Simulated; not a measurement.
# Charge state 0 of Sb_Li in LiTaF6 (R-3), part 2 of 2

Wanted: the geometry of Sb_Li at charge 0 in LiTaF6 (R-3), and the states that it brings. We take a cell of 64 host atoms with 1 Li taken out and 1 Sb put in.

Plane-wave PAW DFT, LDA; relaxation and single points of a defect supercell.

So far. Step 2 (Relaxation, LDA): Among the bonds that opened: F31–Sb25 1.95 to 2.87 Å; F32–Sb25 1.95 to 2.95 Å.

## 3. Levels and charges at this geometry

Level of this step: plane-wave PAW DFT, LDA; single point of a neutral defect supercell on the structure relaxed with LDA.

This run also reports how far each state near the gap is spread.

Contents of q0.point/input.yaml:

```yaml
crystal:
  checkpoint: "../q0.relax_smeared.run"
  host: checkpoint
basis:
  ecutwfc: 420
  xc_grid: 2
hamiltonian:
  xc: lda
kpoints:
  mp_grid: { grid: [1, 1, 1], shift: [0.25, 0.25, 0.25] }
scf:
  occupations: { method: fermi_dirac, width: 0.01 }
  max_iter: 60
output:
  forces: true
  eigenvalues: true
  charged_corrections:
    epsilon: 2.33
    static_epsilon: [6.24, 6.24, 6.42]
    defect_position: [0.25, 0.75, 0.75]
  eigenstates: { localisation: true }
  populations: true
  band_densities: [{ bands: [v1, v1] }, { bands: [c1, c1] }]
  write_density: true
  write_potential: true
  volumetric_format: npy
checkpoint:
  write: "../q0.point.run"
  compress: false
  write_wavefunctions: false
  write_every: 100000
```

Started as:

```
$ dft run input.yaml --threads 4 --pin off --max-ram 6594MiB --backend cpu --events-out ev --progress --plain --runs-dir out
```

Numbers of over 12 decimals in the logs are rounded to 6 here.

The log of the run:

```text
[...]
crystal.checkpoint: the structure is that of <dir>, a `relax` run, at its step 34: its result, under lda at a charge of 0 e; 64 atoms read, 0 with a starting moment; no density is read with it (checkpoint.read); crystal.structure_sha256 for this input is
[...]
Crystal: 64 atoms, lattice volume = 779.824 Å³
Basis set: ecut = 420 eV, 15251 PW (Γ), exchange–correlation on 144×144×144 points (8 copies of the dense FFT grid, shifted against one another)
Bands: 302, of which v1, the nominal top of the filled ones, is band 238 counted from 1 (237 counted from 0)
Symmetry: 1 space group operations
[...]
k-points: 1
[...]
SCF iter   1: F=—  HF=-123376.300589 eV  |F-HF|=—  |Δ(HF+E_count)|=         —  Δρ=2.31e-2  dr2=4.11e0  ethr=1.77e-3  ⟨swp⟩=6.0  Hψ=1283  notcnv=0  defer=7
[...]
SCF iter  11: F=-123375.028988 eV  HF=-123375.028988 eV  |F-HF|=3.49e-8  |Δ(HF+E_count)|=   1.29e-8  Δρ=2.72e-6  dr2=4.54e-8  ethr=2.10e-11  ⟨swp⟩=17.0  Hψ=2488  notcnv=0
SCF 1 converged in 11 iterations: F = -123375.028988 eV  dr2 = 4.54e-8
[...]
SCF converged after 11 iterations
Free energy (F): -123375.028988 eV
[...]
Internal energy: -123375.028988 eV  (E = F + TS)
E sigma→0 (E₀):  -123375.028988 eV
Fermi energy:    6.632363 eV
[...]
--- Forces (eV/Å), atoms counted from 1 ---
  atom   1  Li    -0.00019673     0.00463412    -0.00436842
  atom   2  Ta     0.00446678     0.00426925     0.00869831
  [... 22 atoms left out ...]
  atom  25  Sb     0.00809019     0.00384475     0.00118573
  [... 1 atom left out ...]
  atom  27  F     -0.00005571    -0.00805809    -0.00379592
  atom  28  F     -0.00412741     0.00223745    -0.00454181
  atom  29  F     -0.01030875     0.00058554    -0.01266882
  atom  30  F     -0.00342145    -0.00163586    -0.00628726
  atom  31  F     -0.00412040     0.00390813     0.00153535
  atom  32  F      0.00132191    -0.00301638    -0.00001238
  [... 11 atoms left out ...]
  atom  44  F     -0.00167760     0.00280172     0.00239652
  [... 2 atoms left out ...]
  atom  47  F     -0.00292628    -0.00104079    -0.00135439
  [... 8 atoms left out ...]
  atom  56  F      0.00616498     0.00033787    -0.00668223
  [... 8 atoms left out ...]
  max |Σ_I F_I| component: 2.32e-5 eV/Å
--- Band table (eV) ---
[...]
--- Löwdin populations: 64 sites ---
  site symbol       q [e]
     0     Li      2.2746
     1     Ta     10.9656
  [... 22 atoms left out ...]
    24     Sb     13.9915
  [... 1 atom left out ...]
    26      F      7.3994
    27      F      7.4004
    28      F      7.4281
    29      F      7.4055
    30      F      7.3743
    31      F      7.3912
  [... 11 atoms left out ...]
    43      F      7.4289
  [... 2 atoms left out ...]
    46      F      7.4159
  [... 8 atoms left out ...]
    55      F      7.4297
  [... 8 atoms left out ...]
  spilling = 0.003924 (of n_electrons = 476.000000)
--- Band densities, each state counted as filled ---
  window                                       electrons  max residual (eV)  cut levels
  bands: [v1, v1]                               2.000000             1.2e-9           0
  bands: [c1, c1]                               2.000000             9.4e-5           0
```

Elapsed: 12 s, on 4 threads of Intel Xeon Platinum 8488C (Sapphire Rapids), shared host; peak memory 1.6 GiB; 45 s of CPU time.

From eigenstates.tsv, first k-point; energies on the run's zero. The participation number counts the atoms that a state is spread over, of 64; bands count from 0.

```tsv
spin	band	energy (eV)	occupation	participation	largest share on	share
both	232	1.367	2.00	9.6	F62	0.18
both	233	1.482	2.00	5.7	F62	0.36
both	234	1.562	2.00	2.6	F3	0.61
both	235	1.922	2.00	3.2	F40	0.40
both	236	2.352	2.00	6.7	Sb25	0.25
both	237	5.914	2.00	4.6	Sb25	0.41
both	238	7.350	0.00	9.3	Ta2	0.26
both	239	7.483	0.00	3.5	Ta10	0.51
both	240	7.545	0.00	7.9	Ta2	0.24
both	241	7.556	0.00	5.8	Ta2	0.37
both	242	7.615	0.00	9.1	Ta2	0.24
```

Under LDA at one point at (¼, ¼, ¼), the highest filled state is spread over 5 of 64 atoms, and the lowest empty one, 1.44 eV above it, is spread over 9 of 64 atoms.

Löwdin populations of the atoms near the centre, and their excess over far atoms of the same element, which can also hold differences between inequivalent host sites (the log counts sites from 0):

```tsv
atom	distance from the centre (Å)	electrons	excess
Sb25	0.96	13.992	-
F28	1.98	7.400	-0.023
F32	2.04	7.391	-0.032
F27	2.06	7.399	-0.024
F30	2.41	7.406	-0.018
F31	2.58	7.374	-0.049
F29	2.85	7.428	0.004
F56	3.05	7.430	0.006
```

Smooth density of the highest filled band in the ac plane at fractional y = 0.750, through the centre, with atoms of Li and Sb and F within 0.45 Å of it.

Values in Å⁻³, 13 rows by 16 columns, each cell a mean:
```
0.00 0.00 0.00 0.00 0.00 0.00 0.00 0.00 0.00 0.00 0.00 0.00 0.00 0.00 0.00 0.00
0.00 0.00 0.00 0.01 0.00 0.00 0.00 0.00 0.00 0.00 0.00 0.00 0.00 0.00 0.00 0.00
0.00 0.00 0.01 0.05 0.05 0.01 0.00 0.00 0.00 0.00 0.00 0.00 0.00 0.00 0.00 0.00
0.00 0.00 0.01 0.08 0.14 0.05 0.01 0.00 0.00 0.00 0.00 0.00 0.00 0.00 0.00 0.00
0.00 0.00 0.00 0.03 0.10 0.07 0.01 0.00 0.04 0.06 0.01 0.00 0.00 0.00 0.00 0.00
0.00 0.00 0.00 0.00 0.01 0.03 0.01 0.00 0.00 0.01 0.00 0.00 0.00 0.00 0.00 0.00
0.00 0.00 0.00 0.00 0.00 0.00 0.00 0.00 0.00 0.00 0.00 0.00 0.00 0.00 0.00 0.00
0.00 0.00 0.00 0.00 0.00 0.00 0.00 0.00 0.00 0.00 0.00 0.00 0.00 0.00 0.00 0.00
0.00 0.00 0.00 0.00 0.00 0.00 0.00 0.00 0.00 0.00 0.00 0.00 0.00 0.00 0.00 0.00
0.00 0.00 0.00 0.00 0.00 0.00 0.00 0.00 0.00 0.00 0.00 0.00 0.00 0.00 0.00 0.00
0.00 0.00 0.00 0.00 0.00 0.00 0.00 0.00 0.00 0.00 0.00 0.00 0.00 0.00 0.00 0.00
0.00 0.00 0.00 0.00 0.00 0.00 0.00 0.00 0.00 0.00 0.00 0.00 0.00 0.00 0.00 0.00
0.00 0.00 0.00 0.00 0.00 0.00 0.00 0.00 0.00 0.00 0.00 0.00 0.00 0.00 0.00 0.00
```
Columns run along a (10.6 Å), rows up along c (10.6 Å). Atoms in or near the plane, at fractional coordinates: Li at (0.25, 0.26), Sb at (0.33, 0.66), F at (0.56, 0.63), Li at (0.75, 0.25), Li at (0.75, 0.74).

Smooth density of the lowest empty band in the ac plane at fractional y = 0.750, through the centre, with atoms of Li and Sb and F within 0.45 Å of it.

Values in Å⁻³, 13 rows by 16 columns, each cell a mean:
```
0.000 0.000 0.000 0.000 0.001 0.000 0.000 0.000 0.000 0.000 0.000 0.000 0.000 0.000 0.000 0.000
0.000 0.000 0.002 0.005 0.005 0.002 0.001 0.000 0.001 0.000 0.000 0.000 0.000 0.000 0.000 0.000
0.000 0.000 0.002 0.014 0.037 0.032 0.010 0.001 0.000 0.000 0.000 0.000 0.000 0.000 0.000 0.000
0.000 0.000 0.000 0.002 0.012 0.021 0.015 0.002 0.006 0.003 0.000 0.000 0.000 0.000 0.000 0.000
0.000 0.000 0.000 0.002 0.012 0.023 0.011 0.004 0.014 0.028 0.001 0.000 0.000 0.000 0.000 0.000
0.000 0.000 0.000 0.001 0.007 0.035 0.054 0.031 0.005 0.016 0.003 0.000 0.000 0.000 0.000 0.000
0.000 0.000 0.000 0.000 0.000 0.003 0.011 0.011 0.004 0.001 0.000 0.000 0.000 0.000 0.000 0.000
0.000 0.000 0.000 0.000 0.000 0.000 0.000 0.001 0.003 0.000 0.000 0.000 0.000 0.000 0.000 0.000
0.000 0.000 0.000 0.000 0.000 0.000 0.000 0.000 0.000 0.000 0.000 0.000 0.000 0.000 0.000 0.000
0.000 0.000 0.000 0.000 0.000 0.000 0.000 0.000 0.000 0.000 0.000 0.000 0.000 0.000 0.000 0.000
0.000 0.000 0.000 0.001 0.000 0.000 0.000 0.000 0.000 0.000 0.000 0.000 0.000 0.000 0.000 0.000
0.000 0.000 0.000 0.000 0.000 0.000 0.000 0.000 0.000 0.000 0.000 0.000 0.000 0.000 0.000 0.000
0.000 0.000 0.001 0.000 0.001 0.001 0.000 0.000 0.000 0.000 0.000 0.000 0.000 0.000 0.000 0.000
```
Columns run along a (10.6 Å), rows up along c (10.6 Å). Atoms in or near the plane, at fractional coordinates: Li at (0.25, 0.26), Sb at (0.33, 0.66), F at (0.56, 0.63), Li at (0.75, 0.25), Li at (0.75, 0.74).

Valence density in the ac plane at fractional y = 0.750, through the centre, with atoms of Li and Sb and F within 0.45 Å of it. It is the smooth field of the valence electrons, not physical close to the nuclei.

Values in units of 1e0 e/Å³, 13 rows by 16 columns, each cell a mean:
```
0.2 0.0 0.0 0.1 0.3 0.1 0.0 0.2 0.4 0.1 0.0 0.1 0.1 0.0 0.1 0.2
1.7 0.6 0.1 0.1 0.4 0.4 0.1 0.2 1.3 1.0 0.1 0.1 0.1 0.1 0.1 0.5
0.6 0.6 0.1 0.2 0.3 0.3 0.1 0.1 0.2 0.4 0.2 1.1 0.9 0.1 0.0 0.1
0.1 0.1 0.1 0.2 1.5 3.6 0.8 0.4 1.1 0.4 0.1 1.2 3.4 0.2 0.3 0.3
0.4 0.0 0.0 0.1 0.7 4.8 3.0 0.6 5.0 6.9 0.6 0.1 0.1 0.1 0.3 1.1
0.3 0.1 0.0 0.1 0.1 0.3 0.6 0.3 0.6 2.6 0.8 0.1 0.0 0.0 0.0 0.2
0.1 0.0 0.0 0.0 0.1 0.1 0.2 0.5 0.2 0.1 0.1 0.1 0.0 0.0 0.0 0.1
0.8 0.2 0.0 0.1 0.1 0.0 0.1 0.9 0.9 0.1 0.0 0.1 0.1 0.0 0.0 0.3
1.3 1.0 0.2 0.3 0.1 0.1 0.0 0.1 0.3 0.1 0.1 0.3 0.2 0.1 0.0 0.2
0.1 0.3 0.2 2.7 3.1 0.1 0.2 0.1 0.0 0.0 0.1 2.3 3.3 0.1 0.1 0.1
0.2 0.0 0.1 0.2 0.7 0.2 0.8 1.0 0.2 0.0 0.1 0.2 0.8 0.2 0.8 1.3
0.6 0.1 0.1 0.2 0.1 0.0 0.2 0.7 0.3 0.1 0.1 0.2 0.1 0.1 0.3 1.4
0.1 0.0 0.0 0.1 0.1 0.0 0.0 0.1 0.1 0.0 0.0 0.1 0.1 0.0 0.0 0.1
```
Columns run along a (10.6 Å), rows up along c (10.6 Å). Atoms in or near the plane, at fractional coordinates: Li at (0.25, 0.26), Sb at (0.33, 0.66), F at (0.56, 0.63), Li at (0.75, 0.25), Li at (0.75, 0.74).

From the caveats of place-levels on the LDA run of this state at one point at (¼, ¼, ¼), each cut to its opening words:

- charge 0: its displacements don't fall off away from the defect: farther atoms stand 0.087 Å off the host's places

## 4. Outcome

```json
{
  "charge": "0",
  "total moment": "none, the run has no spin polarisation",
  "energy gained in the first finished relaxation of this state as set up": "7.87 eV, from the randomly displaced start",
  "largest displacement from the ideal sites": "1.18 Å",
  "neighbours of Sb25": "F 2.15, F 2.20, F 2.29, F 2.45, F 2.46, Ta 2.83, F 2.87 Å",
  "move of Sb25 off its site": "0.96 Å",
  "highest filled state at the first k-point": "spread over 5 of 64 atoms",
  "lowest empty state at the first k-point": "1.44 eV above it, spread over 9 of 64 atoms"
}
```

In words: At charge 0 the cell relaxes by 7.87 eV from its start (a figure that depends in part on that start) in its first finished relaxation; after the last one (LDA) atoms stand up to 1.18 Å from the ideal sites; at the first k-point the highest filled state is spread over 5 of 64 atoms and the lowest empty one lies 1.44 eV above it. place-levels (LDA) holds charge 0 at 0 μB, and puts (+1/0) at 4.55 eV (no change of the lowest state) above the valence top, with a gap of 6.55 eV. The energy fell by 7.870 eV from the randomly displaced start; against the sites as typed, F29 ends farthest off, by 1.18 Å, once the mean shift is taken out. Sb25 ends 0.96 Å from where it was put, so the defect's name tells the start alone. Fixed occupations did not converge here, and a width of 0.01 eV did. Limits: one k-point off the zone centre stands for the whole zone; LDA makes the gap too small and tends to spread out bound carriers; spin–orbit coupling, which can matter with heavy atoms, is left out.

[Logs are printed without paths, hosts, clocks, repeated set-up lines and the standing remarks that a program may print on its own settings, such as how far it seeks lower states.]

[Hosts, paths, dates, database ids (printed as entryN), source tags and the programs' standing remarks are cut or masked in the printed files.]

[A defect's name tells the site on which it was built; relaxed atoms can leave that site.]

[For some hosts the program warned that the k-mesh of the response run may be too coarse for force constants and the static dielectric constant; such warnings are not shown here.]
